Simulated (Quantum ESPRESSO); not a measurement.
# Angle-resolved view of bilayer T-TiS2, part 7 of 10

Aim: the bands that angle-resolved photoemission would see on bilayer T-TiS2, and the vacuum level.

Quantum ESPRESSO 7.5; DFT, PBE, plane waves, ultrasoft GBRV pseudopotentials, scalar-relativistic.

So far. Step 2 (The crystal that the slab is cut from: self-consistent …): The run ends at a pressure of 0.41 GPa, with forces up to 0.15 eV/Å. Step 4 (Projected DOS and spectra): The DOS rests on a finite mesh, so a small value at the Fermi level is uncertain. At the Fermi level the DOS is 0.46 states/eV a cell, and on the broadened curves S 3p holds 47 % of the total there.

### Step 8. Projected DOS and spectra (continued)

The intensity has structure finer than the step of the table below, so its rows give means over 1 eV, whole bins alone (the curve runs from -15.6 to 1.43 eV). Peaks (eV: height): S K-beta -2.7: 99.9; S K-beta, E along x -2.7: 100; S K-beta, E along y -2.7: 100; S K-beta, E along z -2.9: 102; S L2,3 -12.1: 99.8.

Shapes are the site's partial DOS without matrix elements, which overweights lines from ligand s bands. Table of intensity by emission energy less the core level's binding energy, zero at the Fermi level; means over each step; values in % of the unpolarised maximum:

```tsv
emission energy less the core level's binding energy (eV)	S K-beta	S K-beta, E along x	S K-beta, E along y	S K-beta, E along z	S L2,3	Ti L-alpha
-15	0.521	0.505	0.505	0.553	5.30	0.398
-14	0.815	0.772	0.772	0.901	15.2	0.809
-13	1.41	1.32	1.32	1.60	48.2	2.59
-12	1.71	1.55	1.55	2.03	85.7	5.57
-11	1.31	1.24	1.24	1.46	26.1	2.17
-10	1.35	1.34	1.34	1.35	7.40	0.897
-9	1.76	1.79	1.79	1.70	3.43	0.727
-8	2.64	2.73	2.73	2.48	2.00	0.866
-7	4.71	4.93	4.93	4.25	1.35	1.37
-6	12.1	13.1	13.1	10.1	1.14	3.58
-5	41.4	44.5	44.5	35.2	2.34	16.5
-4	70.1	72.2	72.2	65.9	4.36	33.2
-3	88.7	86.3	86.3	93.8	3.62	72.0
-2	85.2	81.5	81.5	92.7	3.27	47.4
-1	55.5	51.5	51.5	63.4	1.35	21.8
0	15.7	15.0	15.0	16.9	0.382	7.67
```

Sums over each group's atoms; left-over states aren't shared out by site. Site centres, by row:

```tsv
group	element	shell	occupied states	centre of occupied part (eV)	centre up to the window's top (eV)
layer 1	S	3s	1.854	-11.66	-11.6
layer 1	S	3p	4.573	-2.865	-2.471
layer 2	Ti	4s	0.5462	-8.523	-7.933
layer 2	Ti	3d	2.35	-3.348	-0.1532
layer 3	S	3s	1.85	-11.77	-11.68
layer 3	S	3p	4.574	-3.029	-2.646
other layers	S	3s	3.704	-11.71	-11.64
other layers	S	3p	9.147	-2.947	-2.558
other layers	Ti	4s	0.5462	-8.523	-7.933
other layers	Ti	3d	2.35	-3.348	-0.1532
```

Window up to 2.6 eV. Shell moments, by row:

```tsv
element	shell	occupied states an atom	centre of occupied part (eV)	rms width of occupied part (eV)	centre up to the window's top (eV)	rms width up to the window's top (eV)
S	3s	1.852	-11.71	2.214	-11.64	2.402
S	3p	4.573	-2.947	1.517	-2.558	1.902
Ti	4s	0.5462	-8.523	4.48	-7.933	4.947
Ti	4p*	0.2635	-3.724	2.983	-1.719	3.304
Ti	3d	2.35	-3.348	2.404	-0.1532	2.661
```

Shapes are the site's partial DOS without matrix elements, which overweights lines from ligand s bands. Emission peaks, by row:

```tsv
line	energy (eV)	height (%)
S K-beta	-3.999	71.97
S K-beta	-2.699	100
S K-beta, E along x	-4.099	75.46
S K-beta, E along x	-2.649	100.2
S K-beta, E along y	-4.099	75.46
S K-beta, E along y	-2.649	100.2
S K-beta, E along z	-2.849	102
S L2,3	-12.1	100
S L2,3	-3.949	5.028
Ti L-alpha	-12.05	6.4
Ti L-alpha	-2.699	100
```

Recipe: projected DOS times atomic cross section and asymmetry factor (linear light, 54.7° from the polarisation), occupied states only, Fermi edge at 300 K, a Lorentzian width of 0.05 eV growing by 0.08 eV per eV of binding energy, and a resolution of 0.35 eV. Each atom is damped by exp[−depth/(λ cos θ)], θ = 0° from the normal, λ from the universal curve. Curves are cut 10 eV under the photon energy, above any shell that the free atom's threshold puts out of reach, or at the lower edge of the window: 10.9 eV at 21.2 eV, 15.6 eV at 150 eV, 15.6 eV at 1253.6 eV, 15.6 eV at 1486.7 eV and 15.6 eV at 9251.7 eV. A star in tables and legends marks shells that hold the states left over by the projection (1.2 % of the filled ones), a stand-in for orbitals that the files don't project on. Matrix elements of the solid and inelastic losses aren't modelled, nor non-dipole terms, which matter above 3 keV.

Share of each shell in the spectrum's area (%), by photon energy:

```tsv
shell	21.2 eV	150 eV	1253.6 eV	1486.7 eV	9251.7 eV
S 3s	0.0	19.1	53.7	57.3	85.1
S 3p	63.6	50.7	40.1	37.1	10.5
Ti 4s	0.1	0.5	1.8	1.9	4.1
Ti 3d	36.2	29.5	4.2	3.4	0.2
```

The DOS rests on a finite mesh, so a small value at the Fermi level is uncertain. At the Fermi level the DOS is 0.85 states/eV a cell, and on the broadened curves Ti 3d holds 68 % of the total there.

### Step 9. Bands by layer

The bands are solved at chosen points on the fixed potential, and their plane-wave coefficients give each state's share by layer.

Input file bands.in:

```
&control
  calculation = 'bands'
  prefix = 'pes'
  outdir = './tmp'
  pseudo_dir = './pp'
  verbosity = 'high'
/
&system
  ibrav = 0
  nat = 6
  ntyp = 2
  ecutwfc = 40.0
  ecutrho = 200.0
  occupations = 'smearing'
  nbnd = 32
  smearing = 'fd'
  degauss = 0.00147
/
&electrons
  conv_thr = 3.6e-08
  mixing_beta = 0.3
  electron_maxstep = 120
  mixing_mode = 'local-TF'
  diago_full_acc = .true.
/
ATOMIC_SPECIES
S 32.0600 s_pbe_v1.4.uspp.F.UPF
Ti 47.8670 ti_pbe_v1.4.uspp.F.UPF
CELL_PARAMETERS angstrom
 3.354603430 0.000000000 0.000000000
 -1.677301720 2.905171790 0.000000000
 0.000000000 0.000000000 23.542500000
ATOMIC_POSITIONS crystal
S 0.333333330 0.666666670 0.681897500
Ti 0.000000000 0.000000000 0.620438530
S 0.666666670 0.333333330 0.559514180
S 0.333333330 0.666666670 0.440485820
Ti 0.000000000 0.000000000 0.379561470
S 0.666666670 0.333333330 0.318102500
K_POINTS crystal
48
 0.33333333 0.33333333 0.00000000 1
 0.31666667 0.31666667 0.00000000 1
 0.30000000 0.30000000 0.00000000 1
 0.28333333 0.28333333 0.00000000 1
 0.26666667 0.26666667 0.00000000 1
 0.25000000 0.25000000 0.00000000 1
 ! [... 40 more points ...]
 0.36666667 0.26666667 0.00000000 1
 0.35000000 0.30000000 0.00000000 1
```

Launch:

```
OMP_NUM_THREADS=1 mpirun -n 4 pw.x -nk 4 -in bands.in > bands.out
```

The program printed:

```text
[banner, memory and clock lines left out]
Program PWSCF v.7.5 starts

          URL

     Atomic positions and unit cell read from directory:
     ./tmp/pes.save/

     Message from routine setup:
     using ibrav=0 with symmetry is DISCOURAGED, use correct ibrav instead

     G-vector sticks info

     bravais-lattice index     =            0
     lattice parameter (alat)  =       6.3393  a.u.
     unit-cell volume          =    1548.3252 (a.u.)^3
     number of atoms/cell      =            6
     number of atomic types    =            2
     number of electrons       =        48.00
     number of Kohn-Sham states=           32
     kinetic-energy cutoff     =      40.0000  Ry
     charge density cutoff     =     200.0000  Ry
     Exchange-correlation=  SLA  PW   PBX  PBC
                           (   1   4   3   4   0   0   0)

     celldm(1)=   6.339282  celldm(2)=   0.000000  celldm(3)=   0.000000
     celldm(4)=   0.000000  celldm(5)=   0.000000  celldm(6)=   0.000000

     crystal axes: (cart. coord. in units of alat)
               a(1) = (   1.000000   0.000000   0.000000 )
               a(2) = (  -0.500000   0.866025   0.000000 )
               a(3) = (   0.000000   0.000000   7.017968 )

     reciprocal axes: (cart. coord. in units 2 pi/alat)
               b(1) = (  1.000000  0.577350 -0.000000 )
               b(2) = (  0.000000  1.154701  0.000000 )
               b(3) = (  0.000000 -0.000000  0.142491 )

     PseudoPot. # 1 for S  read from file:
     ./pp/s_pbe_v1.4.uspp.F.UPF
     Pseudo is Ultrasoft + core correction, Zval =  6.0
     Generated by new atomic code, or converted to UPF format
     Using radial grid of  907 points,  6 beta functions with:
                l(1) =   0
                l(2) =   0
                l(3) =   1
                l(4) =   1
                l(5) =   2
                l(6) =   2
     Q(r) pseudized with  8 coefficients,  rinner =    1.300   1.300   1.300
                                                       1.300   1.300

     PseudoPot. # 2 for Ti read from file:
     ./pp/ti_pbe_v1.4.uspp.F.UPF
     Pseudo is Ultrasoft + core correction, Zval = 12.0
     Generated by new atomic code, or converted to UPF format
     Using radial grid of  851 points,  6 beta functions with:
                l(1) =   0
                l(2) =   0
                l(3) =   1
                l(4) =   1
                l(5) =   2
                l(6) =   2
     Q(r) pseudized with  6 coefficients,  rinner =    1.000   1.000   1.000
                                                       1.000   1.000

     atomic species   valence    mass     pseudopotential
     S                 6.00    32.06000     S ( 1.00)
     Ti               12.00    47.86700     Ti( 1.00)

     12 Sym. Ops., with inversion, found

                                    s                        frac. trans.

      isym =  1     identity

 cryst.   s( 1) = (     1          0          0      )
                  (     0          1          0      )
                  (     0          0          1      )

 cart.    s( 1) = (  1.0000000 -0.0000000  0.0000000 )
                  (  0.0000000  1.0000000  0.0000000 )
                  (  0.0000000  0.0000000  1.0000000 )

      isym =  2     180 deg rotation - cart. axis [1,0,0]

 cryst.   s( 2) = (     1          0          0      )
                  (    -1         -1          0      )
                  (     0          0         -1      )

 cart.    s( 2) = (  1.0000000  0.0000000  0.0000000 )
                  (  0.0000000 -1.0000000  0.0000000 )
                  (  0.0000000  0.0000000 -1.0000000 )

      isym =  3     120 deg rotation - cryst. axis [0,0,1]

 cryst.   s( 3) = (     0          1          0      )
                  (    -1         -1          0      )
                  (     0          0          1      )

 cart.    s( 3) = ( -0.5000000 -0.8660254  0.0000000 )
                  (  0.8660254 -0.5000000  0.0000000 )
                  (  0.0000000  0.0000000  1.0000000 )

      isym =  4     120 deg rotation - cryst. axis [0,0,-1]

 cryst.   s( 4) = (    -1         -1          0      )
                  (     1          0          0      )
                  (     0          0          1      )

 cart.    s( 4) = ( -0.5000000  0.8660254  0.0000000 )
                  ( -0.8660254 -0.5000000  0.0000000 )
                  (  0.0000000  0.0000000  1.0000000 )

      isym =  5     180 deg rotation - cryst. axis [0,1,0]

 cryst.   s( 5) = (    -1         -1          0      )
[...]
cart.    s( 5) = ( -0.5000000 -0.8660254  0.0000000 )
[...]
isym =  6     180 deg rotation - cryst. axis [1,1,0]

 cryst.   s( 6) = (     0          1          0      )
[...]
cart.    s( 6) = ( -0.5000000  0.8660254  0.0000000 )
[...]
isym =  7     inversion

 cryst.   s( 7) = (    -1          0          0      )
[...]
cart.    s( 7) = ( -1.0000000  0.0000000  0.0000000 )
[...]
isym =  8     inv. 180 deg rotation - cart. axis [1,0,0]

 cryst.   s( 8) = (    -1          0          0      )
[...]
cart.    s( 8) = ( -1.0000000 -0.0000000  0.0000000 )
[...]
isym =  9     inv. 120 deg rotation - cryst. axis [0,0,1]

 cryst.   s( 9) = (     0         -1          0      )
[...]
cart.    s( 9) = (  0.5000000  0.8660254  0.0000000 )
[...]
isym = 10     inv. 120 deg rotation - cryst. axis [0,0,-1]

 cryst.   s(10) = (     1          1          0      )
[...]
cart.    s(10) = (  0.5000000 -0.8660254  0.0000000 )
[...]
isym = 11     inv. 180 deg rotation - cryst. axis [0,1,0]

 cryst.   s(11) = (     1          1          0      )
                  (     0         -1          0      )
                  (     0          0          1      )

 cart.    s(11) = (  0.5000000  0.8660254  0.0000000 )
                  (  0.8660254 -0.5000000  0.0000000 )
                  (  0.0000000  0.0000000  1.0000000 )

      isym = 12     inv. 180 deg rotation - cryst. axis [1,1,0]

 cryst.   s(12) = (     0         -1          0      )
                  (    -1          0          0      )
                  (     0          0          1      )

 cart.    s(12) = (  0.5000000 -0.8660254  0.0000000 )
                  ( -0.8660254 -0.5000000  0.0000000 )
                  (  0.0000000  0.0000000  1.0000000 )

   Cartesian axes

     site n.     atom                  positions (alat units)
         1        S      tau(   1) = (  -0.0000000   0.5773503   4.7855349  )
[...]
5        Ti     tau(   5) = (  0.0000000  0.0000000  0.3795615  )
         6        S      tau(   6) = (  0.6666667  0.3333333  0.3181025  )

     number of k points=    48  Fermi-Dirac smearing, width (Ry)=  0.0015
                       cart. coord. in units 2pi/alat
        k(    1) = (   0.3333333   0.5773503   0.0000000), wk =   0.0416667
        k(    2) = (   0.3166667   0.5484828   0.0000000), wk =   0.0416667
        k(    3) = (   0.3000000   0.5196152   0.0000000), wk =   0.0416667
        k(    4) = (   0.2833333   0.4907477   0.0000000), wk =   0.0416667
        k(    5) = (   0.2666667   0.4618802   0.0000000), wk =   0.0416667
        k(    6) = (   0.2500000   0.4330127   0.0000000), wk =   0.0416667
        k(    7) = (   0.2333333   0.4041452   0.0000000), wk =   0.0416667
        k(    8) = (   0.2166667   0.3752777   0.0000000), wk =   0.0416667
        k(    9) = (   0.2000000   0.3464102   0.0000000), wk =   0.0416667
        k(   10) = (   0.1833333   0.3175426   0.0000000), wk =   0.0416667
        k(   11) = (   0.1666667   0.2886751   0.0000000), wk =   0.0416667
        k(   12) = (   0.1500000   0.2598076   0.0000000), wk =   0.0416667
        k(   13) = (   0.1333333   0.2309401   0.0000000), wk =   0.0416667
        k(   14) = (   0.1166667   0.2020726   0.0000000), wk =   0.0416667
        k(   15) = (   0.1000000   0.1732051   0.0000000), wk =   0.0416667
        k(   16) = (   0.0833333   0.1443376   0.0000000), wk =   0.0416667
[...]
cryst. coord.
[...]
k(   41) = (   0.4666667   0.0666667   0.0000000), wk =   0.0416667
        k(   42) = (   0.4500000   0.1000000   0.0000000), wk =   0.0416667
        k(   43) = (   0.4333333   0.1333333   0.0000000), wk =   0.0416667
        k(   44) = (   0.4166667   0.1666667   0.0000000), wk =   0.0416667
        k(   45) = (   0.4000000   0.2000000   0.0000000), wk =   0.0416667
        k(   46) = (   0.3833333   0.2333333   0.0000000), wk =   0.0416667
        k(   47) = (   0.3666667   0.2666667   0.0000000), wk =   0.0416667
        k(   48) = (   0.3500000   0.3000000   0.0000000), wk =   0.0416667

     Dense  grid:    74019 G-vectors     FFT dimensions: (  30,  30, 216)

     Smooth grid:    52949 G-vectors     FFT dimensions: (  25,  25, 180)

     Dynamical RAM for                 wfc:       3.23 MB

     Dynamical RAM for     wfc (w. buffer):       3.23 MB

     Dynamical RAM for           str. fact:       2.26 MB

     Dynamical RAM for           local pot:       0.00 MB

     Dynamical RAM for          nlocal pot:      10.90 MB

     Dynamical RAM for                qrad:       2.27 MB

     Dynamical RAM for          rho,v,vnew:       7.84 MB

     Dynamical RAM for           G-vectors:       4.64 MB

     Dynamical RAM for          h,s,v(r/c):       0.19 MB

     Dynamical RAM for          <psi|beta>:       0.05 MB

     Dynamical RAM for                 psi:       6.46 MB

     Dynamical RAM for                hpsi:       6.46 MB

     Dynamical RAM for                spsi:       6.46 MB

     Dynamical RAM for      wfcinit/wfcrot:       6.48 MB

     Dynamical RAM for           addusdens:      54.49 MB

     Check: negative core charge=   -0.000002

     The potential is recalculated from file :
     ./tmp/pes.save/charge-density

     negative rho (up, down):  5.634E-03 0.000E+00
     Starting wfcs are   36 randomized atomic wfcs

     Band Structure Calculation
     Davidson diagonalization with overlap

     Computing kpt #:     1  of    12 on this pool

     Computing kpt #:     2  of    12 on this pool

     Computing kpt #:     3  of    12 on this pool

     Computing kpt #:     4  of    12 on this pool

     Computing kpt #:     5  of    12 on this pool

     Computing kpt #:     6  of    12 on this pool

     Computing kpt #:     7  of    12 on this pool

     Computing kpt #:     8  of    12 on this pool

     Computing kpt #:     9  of    12 on this pool

     Computing kpt #:    10  of    12 on this pool

     Computing kpt #:    11  of    12 on this pool

     Computing kpt #:    12  of    12 on this pool

     ethr =  7.50E-11,  avg # of iterations = 52.6

     End of band structure calculation

          k = 0.3333 0.5774 0.0000 (  6576 PWs)   bands (ev):

   -56.5297 -56.5297 -32.8346 -32.8346 -32.8340 -32.8340 -32.7494 -32.7494
   -10.9305 -10.9305 -10.8002 -10.8002  -3.4147  -3.4147  -3.2625  -3.1711
    -3.1711  -2.9860  -1.9075  -1.5787  -1.5787  -1.5651  -1.3563  -1.3563
     2.3265   2.3336   2.6127   2.6127   2.8041   2.8041   4.2095   4.2095

          k = 0.3167 0.5485 0.0000 (  6560 PWs)   bands (ev):

   -56.5298 -56.5298 -32.8416 -32.8416 -32.8262 -32.8262 -32.7495 -32.7495
   -10.9556 -10.9173 -10.8061 -10.8060  -3.4699  -3.4589  -3.3237  -3.1971
    -3.0277  -2.8843  -1.9114  -1.6491  -1.6134  -1.4611  -1.3468  -1.3423
     2.3047   2.3148   2.5688   2.6800   2.7849   2.8224   4.0945   4.3442

          k = 0.3000 0.5196 0.0000 (  6578 PWs)   bands (ev):

   -56.5300 -56.5300 -32.8473 -32.8473 -32.8179 -32.8179 -32.7500 -32.7499
   -10.9952 -10.9154 -10.8249 -10.8248  -3.5507  -3.5383  -3.3568  -3.2095
    -2.8306  -2.6966  -1.9156  -1.7117  -1.6735  -1.3571  -1.3315  -1.2792
     2.2529   2.2850   2.5287   2.7461   2.7722   2.8382   3.9998   4.3048

          k = 0.2833 0.4907 0.0000 (  6590 PWs)   bands (ev):

   -56.5303 -56.5303 -32.8511 -32.8511 -32.8096 -32.8096 -32.7507 -32.7507
   -11.0516 -10.9305 -10.8563 -10.8544  -3.5948  -3.5899  -3.3751  -3.2047
    -2.6271  -2.4898  -1.9067  -1.7597  -1.7502  -1.3837  -1.1945  -1.1799
     2.2016   2.2395   2.4944   2.7285   2.8257   2.8495   3.9287   4.1907

          k = 0.2667 0.4619 0.0000 (  6588 PWs)   bands (ev):

[...]
k = 0.2500 0.4330 0.0000 (  6594 PWs)   bands (ev):

[...]
k = 0.2333 0.4041 0.0000 (  6586 PWs)   bands (ev):

[...]
k = 0.2167 0.3753 0.0000 (  6586 PWs)   bands (ev):

[...]
k = 0.2000 0.3464 0.0000 (  6594 PWs)   bands (ev):

[...]
k = 0.1833 0.3175 0.0000 (  6607 PWs)   bands (ev):

[...]
k = 0.1667 0.2887 0.0000 (  6617 PWs)   bands (ev):

[...]
k = 0.1500 0.2598 0.0000 (  6619 PWs)   bands (ev):

[...]
k = 0.1333 0.2309 0.0000 (  6637 PWs)   bands (ev):

[...]
k = 0.1167 0.2021 0.0000 (  6651 PWs)   bands (ev):

[...]
k = 0.1000 0.1732 0.0000 (  6665 PWs)   bands (ev):

[...]
k = 0.0833 0.1443 0.0000 (  6651 PWs)   bands (ev):

[...]
k = 0.4667 0.3464 0.0000 (  6608 PWs)   bands (ev):

[...]
k = 0.4500 0.3753 0.0000 (  6606 PWs)   bands (ev):

[...]
k = 0.4333 0.4041 0.0000 (  6600 PWs)   bands (ev):

[...]
k = 0.4167 0.4330 0.0000 (  6578 PWs)   bands (ev):

[...]
k = 0.4000 0.4619 0.0000 (  6574 PWs)   bands (ev):

[...]
k = 0.3833 0.4907 0.0000 (  6554 PWs)   bands (ev):

[...]
k = 0.3667 0.5196 0.0000 (  6560 PWs)   bands (ev):

   -56.5299 -56.5299 -32.8496 -32.8496 -32.8164 -32.8164 -32.7498 -32.7498
   -10.9848 -10.9219 -10.8162 -10.8135  -3.6384  -3.6338  -3.3254  -3.1682
    -2.7878  -2.6596  -1.9166  -1.7434  -1.5797  -1.4559  -1.3439  -1.2240
     2.1738   2.2565   2.6641   2.6865   2.8123   2.8169   4.0484   4.3143

          k = 0.3500 0.5485 0.0000 (  6562 PWs)   bands (ev):

   -56.5298 -56.5298 -32.8422 -32.8422 -32.8258 -32.8258 -32.7495 -32.7495
   -10.9535 -10.9191 -10.8049 -10.8045  -3.4868  -3.4829  -3.3159  -3.1790
    -3.0240  -2.8767  -1.9114  -1.6678  -1.5690  -1.4939  -1.3680  -1.3136
     2.2884   2.3106   2.6090   2.6543   2.7974   2.8143   4.1057   4.3353

     XML data file, pseudopotentials, collected wavefunctions

                                        0.00s GPU  (     631 calls)
```

Run time: 43 s. Hardware: 4 MPI ranks of Intel Xeon Platinum 8259CL at 2.50GHz (Skylake/Cascade Lake), shared host; 2.9 min of CPU time.

A(k,E), total over k along the path and E. Zero: Fermi level.

Ten even steps from '0' (0.03 eV⁻¹) to '9' (6.92 eV⁻¹), each cell a mean:
```
122333321100000122100000001111
111122211000000001122233321111
776654443321011245666555567777
666544455543334653221111112356
111234444578787531100000013311
000000011114952223433222331000
000000000137574110111223100000
000000122573236653110000000000
000012335531112446654333200000
001242244321112331233444542100
345324543112221132112322356543
876686444457775446545555556788
235753432342124322433344556532
133124543210000233443111111332
853455432211111223443333333358
566542222111111112233222222355
001000000122122110001322234310
000000000000000000000023210000
000000000000000000000000000000
000000000000000000000000000000
000000000000000000000000000000
000000000000000000000000000000
```
Columns: k along the path (Å⁻¹) from 0 to 2.95; rows upwards: E (eV) from -7.7 to 3.00.

(Part 7 of 10 ends here.)

[Logs are printed without paths, hosts, clocks, repeated set-up lines and the standing remarks that a program may print on its own settings, such as how far it seeks lower states.]

[Hosts, paths, dates, database ids (printed as entryN), source tags and the programs' standing remarks are cut or masked in the printed files.]

[Maps of the electrostatic potential energy from the unnamed code leave out the sawtooth potential of an applied field or a dipole correction, so their vacuum need not be flat; work functions include it.]
